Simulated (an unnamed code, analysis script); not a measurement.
Records of electronic-structure calculations.

## Stoner picture of NiClO

The structure is orthorhombic, space group Pmmn (No. 59). Conventional cell: a = 3.034 Å, b = 3.678 Å, c = 7.564 Å, α = 90.00°, β = 90.00°, γ = 90.00°. Nearest to Ni lie 4 O at 1.88 to 1.93 Å and 2 Cl at 2.21 Å. Cl has 2 Ni at 2.21 Å nearest. Nearest to O lie 4 Ni at 1.88 to 1.93 Å. Invented: CrClO (Pmmn) with Ni for Cr. Farther neighbours and most contacts between anions are not listed.

```
Ni Cl O
1.0
     3.03431    0.00000    0.00000
     0.00000    3.67776    0.00000
     0.00000    0.00000    7.56416
Ni Cl O
2 2 2
Direct
  0.00000 0.00000 0.10604
  0.50000 0.50000 0.89396
  0.00000 0.50000 0.68142
  0.50000 0.00000 0.31858
  0.50000 0.00000 0.94782
  0.00000 0.50000 0.05218
```

```yaml
method: PBE with U = 3 eV on Ni d (ortho-atomic projectors), PAW set soft_1; collinear runs at fixed total moment and in a field on the spins (and 4 further levels or steps)
program: the unnamed code and analysis script 1
settings_of_one_run: cutoff 420 eV, 13×11×5 k-mesh, Fermi-Dirac occupations, smearing width 0.02 eV
notes: The structure was built from a prototype and need not be the compound’s stable phase. The program’s warnings: filled band counts differ across k points, look outside group and minimisation memory short. Among the fixed moments, E(M) falls 403 meV below the state without spin and is lowest near 2.222 μB on this grid.
state_of_the_free_run: ferromagnetic
net_moment_of_the_free_run: 2 μB
energy_of_the_free_run_from_the_state_without_spin: -475 meV a cell
lowest_of_the_fixed_moments_tried: M = 2.222 μB, -403 meV
dm_db_between_0_and_300_t: 5.2e-12 μB a cell per 1000 T
```

At this level the system is magnetic: the free run keeps 0.946 μB on the largest site. No other order was typed. The free run, at 2.00 μB, lies 475 meV under the state without spin and so below every fixed moment tried: the minimum falls between two of them.

Wall times in the study that this comes from, which may hold more runs than are used here (unnamed code, NiClO, 6 atoms, cutoff 420 eV), on shared hosts:

| run | level | k-mesh | hardware | runs | wall time |
| --- | --- | --- | --- | --- | --- |
| SCF | PBE+U, spin-polarised | 6×5×3 | 2 threads of Arm Neoverse V1 | 1 | 65 s |
| SCF, from a saved state | PBE+U, spin-polarised | 13×11×5 | 2 threads of Arm Neoverse V1 | 1 | 28 s |
| SCF | PBE+U | 13×11×5 | 1 thread of Arm Neoverse V1 | 2 | 49 to 52 s each |
| SCF | PBE+U, spin-polarised | 13×11×5 | 1 thread of Arm Neoverse V1 | 11 | 70 s to 8.9 min each |
| SCF (stopped at its time limit) | PBE+U, spin-polarised | 13×11×5 | 1 thread of Arm Neoverse V1 | 2 | 8.9 to 9 min each |

Each time is that of one step. Some steps read the files of earlier runs, which need not all be listed here.

[Logs and program files are shortened in this print: banners, set-up blocks, solver, clock and traceback lines can be left out without a mark of their own.]

[Logs are printed without paths, hosts, clocks, repeated set-up lines and the standing remarks that a program may print on its own settings, such as how far it seeks lower states.]

[Hosts, paths, dates, database ids (printed as entryN), source tags and the programs' standing remarks are cut or masked in the printed files.]
